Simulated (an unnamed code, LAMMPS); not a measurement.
# Site preference of Na in place of Li in glassy 67SiO2-13Li2O-10Na2O-10SrO (mol %) (113 atoms): runs compared

Aim: make Na in place of Li at several sites of glassy 67SiO2-13Li2O-10Na2O-10SrO (mol %) (113 atoms), relax each, and compare their energies.

Computed with the unnamed code: Kohn-Sham DFT, PBE, PAW (set soft_2), plane waves.

**1. The cell as built**

The cell holds 113 atoms: 26 Si, 10 Li, 8 Na, 4 Sr and 65 O. Cell: a = 11.474 Å, b = 11.474 Å, c = 11.474 Å, α = 90.0°, β = 90.0°, γ = 90.0°. 113 atoms (26 Si, 10 Li, 8 Na, 4 Sr, 65 O) placed at random at 2.59 g/cm³, melted at 4000 K for 10 ps at fixed volume with the Morse and Coulomb pair potential with partial charges (Pedone, Malavasi, Menziani, Cormack and Segre, J. Phys. Chem. B 110, 11780 (2006)). Quenched from 4000 K to 300 K at 25 K/ps and fixed volume, held 10 ps at zero pressure.

Limits known from the start: The quench rate of 25 K/ps far exceeds what a furnace or splat quench reaches, so expect more defects and frozen-in strain than in a real sample. The network of bonds at the start is that of the classical potential that made the cell, and needn't be the one that DFT or experiment would give. Sampling is at Γ alone, for a cell whose shortest periodic width is 11 Å.

**2. The reference run**

The reference is a single point at the end of the relaxation.

Every defect cell starts from the geometry of this run and is relaxed in the fixed cell.

Its input, with most atom lines left out:

```yaml
crystal:
  lattice:
    - [11.47424, 0.0, 0.0]
    - [0.0, 11.47424, 0.0]
    - [0.0, 0.0, 11.47424]
  atoms:
    - { symbol: Si, position: [0.20972, 0.47038, 0.11513] }
    - { symbol: Si, position: [0.7584, 0.7677, 0.48398] }
    - { symbol: Si, position: [0.05549, 0.26099, 0.81723] }
    - { symbol: Si, position: [0.15515, 0.85038, 0.33485] }
    - { symbol: Si, position: [0.29507, 0.35454, 0.70801] }
    - { symbol: Si, position: [0.81957, 0.53549, 0.18357] }
    - { symbol: Si, position: [0.23157, 0.18208, 0.50703] }
    [... atom lines 8 to 113 left out ...]
kpoints:
  mp_grid: { grid: [1, 1, 1] }
hamiltonian:
  xc: pbe
scf:
  occupations: { method: fermi_dirac, width: 0.025 }
output:
  forces: true
  stress: true
  populations: true
  dos:
    method: { smearing: { sigma: 0.1 } }
    de: 0.1
    projected: { site_lists: { Li: [Li], Na: [Na], O: [O], Si: [Si], Sr: [Sr] } }
  eigenvalues: true
  write_density: true
  write_potential: true
  volumetric_format: npy
```

| Quantity | Value |
| --- | --- |
| free energy per atom | -722.6663 eV/atom |
| r.m.s. force component | 0.00682 eV/Å |
| pressure | 0.3113 GPa |

Filled and empty levels are parted by 3.83 eV (at Γ alone); a semilocal functional tends to put such gaps too low. In a disordered cell it changes from sample to sample, and tail or defect levels can set it.

**3. The runs**

Each row is one run, on 4 threads of Intel Xeon at 2.70GHz, shared host. The free energy is the program's total, comparable only between runs with the same functional, potentials and atoms.

```
                                 run  atoms                outcome  ionic steps, all passes  free energy (eV)     time  host memory (GiB)
           Single point at the start    113              converged                        -        -81649.219     22 s                2.1
                          Relaxation    113              converged                       38        -81661.289  9.6 min                2.1
Single point at the relaxed geometry    113              converged                        -        -81661.289     35 s                2.2
       Na on a site of Li, site Li32    113              converged                       13        -82942.255  9.4 min                3.6
       Na on a site of Li, site Li34    113              converged                        7        -82942.715  5.8 min                3.6
       Na on a site of Li, site Li27    113              converged                       22        -82942.347   22 min                3.6
       Na on a site of Li, site Li31    113  cut at the time limit                       14        -82942.566   19 min                3.6
```

In some runs the program notes that the exchange-correlation potential is rough where the density is thin and starting moments were not kept.

Local excerpt of 10 atoms (numbers count through the whole input) about site Li34, the cheapest one, after relaxation; x, y, z are measured from there.

```csv
atom,x,y,z,distance (Å),bonds
Na34,-0.06,-0.15,0.30,0.34,5
O97,0.56,1.41,-1.60,2.20,4
O57,2.23,-0.20,0.17,2.24,3
O56,-2.00,1.02,0.58,2.32,4
O89,-0.51,-1.98,-1.18,2.36,4
Li33,0.21,-0.38,-2.41,2.45,4
O70,-0.25,0.04,2.82,2.83,4
Li31,-1.34,1.59,2.20,3.03,3
Si20,-0.32,2.73,-1.79,3.28,4
Si18,-1.84,-1.94,-2.10,3.40,4
```

The column of bonds counts only the pairs O-Si within 2.08 Å, O-Li within 2.48 Å, O-Na within 2.98 Å, O-Sr within 3.05 Å; other neighbours, such as metal atoms beside each other in a compound, aren't counted, and periodic images can show an atom twice.

**4. The sites compared**

All these cells hold the same atoms, so their energies can be compared with no chemical potential.

```csv
site,neighbours,mean distance (Å),atoms within 6 Å,energy over the best site (eV),before relaxation (eV),gain on relaxing (eV)
Li34,O4,2.13,68,0.00,0.00,0.49
Li31 *,O3,1.93,69,0.15,0.86,1.20
Li27,O4,1.98,66,0.37,1.16,1.28
Li32,O3,1.86,66,0.46,1.62,1.64
```

* The relaxation didn't finish, so this cell's energy would fall further, and differences against it can move either way. Neighbours are those of the relaxed host within 2.48 Å (O-Li); other pairs aren't counted.

**5. What came out**

The cheapest site is Li34 (4 neighbours, O4); the dearest, Li32 (3 neighbours, O3), costs 0.46 eV more. By coordination the energies over the best site are 0.15 to 0.46 eV with 3 neighbours and 0.00 to 0.37 eV with 4 neighbours. Li31 hadn't finished relaxing and could end below the best site. Relaxation gains 0.49 to 1.6 eV and leaves the best site the same.

Caveats: Defects are neutral and interact with their images. The reference ran with fermi-dirac smearing of 0.025 eV, but 4 of the 4 defect cells with fermi-dirac smearing of 0.025 eV, spin polarised. In a disordered cell the relaxation can also rearrange atoms far from the site. In the spin-polarised runs the search for a state of lower energy was switched off. Only 4 of the 10 Li sites were tried; unless symmetry makes the others alike to these, a cheaper one may exist.

The DFT runs together took 67 min of wall time.

[Logs are printed without paths, hosts, clocks, repeated set-up lines and the standing remarks that a program may print on its own settings, such as how far it seeks lower states.]

[Hosts, paths, dates, database ids (printed as entryN), source tags and the programs' standing remarks are cut or masked in the printed files.]
